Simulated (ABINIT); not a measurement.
# Beyond one shot: MgO (P6_3mc), part 2 of 2

How far does self-consistency move the gap of MgO (P6_3mc)?

ABINIT 10.8.3; PBEsol and many-body steps on it, plane waves. Known limits of the many-body steps: not at the basis limit; coarse k mesh.

So far. Step 10 (evGW, cycle 1): Against G0W0 in ABINIT (3×3×2 mesh, 73 bands, screening to 130.6 eV, Godby-Needs plasmon pole), the gap moves by +0.976 eV. Step 13 (evGW, cycle 2): Against the cycle before, the gap moves by +0.109 eV.

### Step 16. evGW, cycle 3

This step: evGW on PBEsol, plane waves, norm-conserving pseudopotentials.

run.abi reads:

```
acell 3*1.0 Angstrom
rprim 
  3.307786986490 0.000000000027 0.000000000000
  -1.653893493269 2.864627560595 0.000000000000
  0.000000000000 0.000000000000 4.982881670000
ntypat 2
znucl 12 8
natom 4
typat 1 1 2 2
xred 
  0.333333333333 0.666666666667 0.002159740000
  0.666666666667 0.333333333333 0.502159740000
  0.333333333333 0.666666666667 0.402440260000
  0.666666666667 0.333333333333 0.902440260000
pp_dirpath "pseudos"
pseudos "Mg.upf, O.upf"
ecut 38
ngkpt 3 3 2
nshiftk 1
shiftk 0 0 0
kptopt 1
chksymbreak 0
istwfk *1
occopt 1
irdwfk 1
optdriver 4
nband 73
gwcalctyp 10
ecutsigx 38
symsigma 1
nkptgw 6
kptgw 
  0.0000000000 0.0000000000 0.0000000000
  0.3333333333 0.0000000000 0.0000000000
  0.3333333333 0.3333333333 0.0000000000
  0.0000000000 0.0000000000 0.5000000000
  0.3333333333 0.0000000000 0.5000000000
  0.3333333333 0.3333333333 0.5000000000
bdgw 
  11 30
  11 30
  11 30
  11 30
  11 30
  11 30
ecuteps 4.8
irdscr 1
ppmodel 1
irdqps 1
indata_prefix "in"
outdata_prefix "out"
tmpdata_prefix "tmp"
```

On the command line:

```bash
$ OMP_NUM_THREADS=1 mpirun -n 4 abinit run.abi > log
```

Wall time 34 s (4 MPI ranks of Arm Neoverse V1, shared host); peak memory 0.92 GiB.

Numbers from this step:

```yaml
quasiparticle_gap_on_the_mesh: 6.411 eV
gap_of_the_density_functional_on_the_mesh: 3.365 eV
k_of_the_valence_top: 0, 0, 0
k_of_the_conduction_bottom: 0, 0, 0
least_direct_quasiparticle_gap_on_the_computed_points: 6.411 eV
```

Against the cycle before, the gap moves by +0.017 eV.

### Step 17. Screening, 3×3×2 mesh, 73 bands, screening to 130.6 eV

This step: RPA screening on PBEsol, plane waves, norm-conserving pseudopotentials.

run.abi reads:

```
acell 3*1.0 Angstrom
rprim 
  3.307786986490 0.000000000027 0.000000000000
  -1.653893493269 2.864627560595 0.000000000000
  0.000000000000 0.000000000000 4.982881670000
ntypat 2
znucl 12 8
natom 4
typat 1 1 2 2
xred 
  0.333333333333 0.666666666667 0.002159740000
  0.666666666667 0.333333333333 0.502159740000
  0.333333333333 0.666666666667 0.402440260000
  0.666666666667 0.333333333333 0.902440260000
pp_dirpath "pseudos"
pseudos "Mg.upf, O.upf"
ecut 38
ngkpt 3 3 2
nshiftk 1
shiftk 0 0 0
kptopt 1
chksymbreak 0
istwfk *1
occopt 1
irdwfk 1
optdriver 3
nband 73
ecuteps 4.8
inclvkb 2
awtr 1
symchi 1
gwcalctyp 10
mbpt_sciss 3.514 eV
nqptdm 1
qptdm 
  0 0 0
indata_prefix "in"
outdata_prefix "out"
tmpdata_prefix "tmp"
```

It took 4.4 s on 4 MPI ranks; peak memory 0.46 GiB; 17 s of CPU time.

This step gave:

```
ε∞ with local fields, on this mesh, along the program's q direction : 2.536
the same without local fields                                       : 2.685
plasma frequency                                                    : 30.57 eV
plane waves in the screening matrix                                 : 159
```

This screening uses the functional's bands under a rigid shift, the mean opening of the cycle before.

### Step 18. Screening, 3×3×2 mesh, 73 bands, screening to 130.6 eV

This step: RPA screening on PBEsol from quasiparticle energies, plane waves, norm-conserving pseudopotentials.

run.abi: that of step 17 with these lines changed.

```diff
@@ -31,7 +31,11 @@
 symchi 1
+irdqps 1
 gwcalctyp 10
-mbpt_sciss 3.514 eV
-nqptdm 1
+nqptdm 5
 qptdm 
-  0 0 0
+  0.3333333333 0.0000000000 0.0000000000
+  0.3333333333 0.3333333333 0.0000000000
+  0.0000000000 0.0000000000 0.5000000000
+  0.3333333333 0.0000000000 0.5000000000
+  0.3333333333 0.3333333333 0.5000000000
 indata_prefix "in"
```

mrgscr.stdin reads:

```
2
merged
q0_SCR
out_SCR
1
```

On the command line:

```bash
$ OMP_NUM_THREADS=1 mpirun -n 4 abinit run.abi > log; mrgscr < mrgscr.stdin
```

Run time: 6.4 s. Hardware: 4 MPI ranks; peak memory 0.52 GiB; 25 s of CPU time.

This step gave:

- plasma frequency: 30.57 eV
- plane waves in the screening matrix: 159

This screening reads the quasiparticle levels of the cycle before.

### Step 19. evGW, cycle 4

This step: evGW on PBEsol, plane waves, norm-conserving pseudopotentials.

run.abi: that of step 18 with these lines changed.

```diff
@@ -25,12 +25,10 @@
 irdwfk 1
-optdriver 3
+optdriver 4
 nband 73
-ecuteps 4.8
-inclvkb 2
-awtr 1
-symchi 1
-irdqps 1
 gwcalctyp 10
-nqptdm 5
-qptdm 
+ecutsigx 38
+symsigma 1
+nkptgw 6
+kptgw 
+  0.0000000000 0.0000000000 0.0000000000
   0.3333333333 0.0000000000 0.0000000000
@@ -40,2 +38,13 @@
   0.3333333333 0.3333333333 0.5000000000
+bdgw 
+  11 30
+  11 30
+  11 30
+  11 30
+  11 30
+  11 30
+ecuteps 4.8
+irdscr 1
+ppmodel 1
+irdqps 1
 indata_prefix "in"
```

On the command line:

```bash
$ OMP_NUM_THREADS=1 mpirun -n 4 abinit run.abi > log
```

The job ended after 34 s (4 MPI ranks; peak memory 0.92 GiB).

Numbers from this step:

```
quasiparticle gap on the mesh                         : 6.413 eV
gap of the density functional on the mesh             : 3.365 eV
k of the valence top                                  : 0, 0, 0
k of the conduction bottom                            : 0, 0, 0
least direct quasiparticle gap on the computed points : 6.413 eV
```

Against the cycle before, the gap moves by +0.002 eV.

### Step 20. The runs together

Times are wall times on 4 MPI ranks of Arm Neoverse V1, shared host, good to a factor of about two. A run's time includes the screening step that it read.

| run | mesh | bands | screening cutoff (eV) | DFT gap (eV) | gap on the mesh (eV) | direct (eV) | ε∞ used | time |
| --- | --- | --- | --- | --- | --- | --- | --- | --- |
| G0W0 | 3×3×2 | 73 | 130.6 | 3.365 | 5.309 | 5.309 | 3.16 | 12 s |
| evGW0, cycle 1 | 3×3×2 | 73 | 130.6 | 3.365 | 5.722 | 5.722 | 3.16 | 43 s |
| evGW0, cycle 2 | 3×3×2 | 73 | 130.6 | 3.365 | 5.654 | 5.654 | 3.16 | 43 s |
| evGW0, cycle 3 | 3×3×2 | 73 | 130.6 | 3.365 | 5.649 | 5.649 | 3.16 | 43 s |
| evGW, cycle 1 | 3×3×2 | 73 | 130.6 | 3.365 | 6.285 | 6.285 | 2.64 | 45 s |
| evGW, cycle 2 | 3×3×2 | 73 | 130.6 | 3.365 | 6.394 | 6.394 | 2.55 | 45 s |
| evGW, cycle 3 | 3×3×2 | 73 | 130.6 | 3.365 | 6.411 | 6.411 | 2.54 | 45 s |
| evGW, cycle 4 | 3×3×2 | 73 | 130.6 | 3.365 | 6.413 | 6.413 | 2.54 | 45 s |

### Step 21. Summary of results

* G0W0: 5.309 eV
* evGW0, cycle 1: 5.722 eV
* evGW0, cycle 2: 5.654 eV
* evGW0, cycle 3: 5.649 eV
* evGW, cycle 1: 6.285 eV
* evGW, cycle 2: 6.394 eV
* evGW, cycle 3: 6.411 eV
* evGW, cycle 4: 6.413 eV
* known limits: not at the basis limit; coarse k mesh

Only the bands that the input lists are updated; the others, empty or deep, keep the functional's energies or take a rigid shift. The evGW loop starts from the last levels of evGW0, so its cycles and time come on top of those. evGW0 ends at 5.65 eV, +0.34 eV from G0W0, after 3 cycles that took 1.7 min beside the first screening; the last moved the gap by 0.005 eV. evGW ends at 6.41 eV, +1.10 eV from G0W0, after 4 cycles that took 3 min beside the first screening; the last moved the gap by 0.002 eV. The first cycle of evGW0 takes the full correction, without the factor Z, so it overshoots the one-shot value. Bands and cutoff are finite, so the gap is not at the basis limit. The miss can reach some tenths of an eV and take either sign; the mesh is an error of its own. The 3×3×2 mesh is coarse for this cell, which bears on the long-range parts of exchange and screening. In the updated screening the q = 0 part is built from Kohn-Sham bands under a rigid shift, the other q from the quasiparticle levels.

[Paths, hosts, dates, memory and timing lines, banners, echoed tables and standing remarks are left out of the program output.]

[Logs are printed without paths, hosts, clocks, repeated set-up lines and the standing remarks that a program may print on its own settings, such as how far it seeks lower states.]

[Runs of the session that timed out or met a known fault of the program may be left out.]

[Hosts, paths, dates, database ids (printed as entryN), source tags and the programs' standing remarks are cut or masked in the printed files.]

[G0W0 gaps are taken among the corrected bands and points alone; a level outside them can change the order at an edge.]

[Where the unnamed code stands beside ABINIT at settings called matched, ABINIT's density can come from a denser mesh and the files from another edition; pairs whose starting gaps differed by over 0.03 eV were left out, so agreement reads better than it is.]
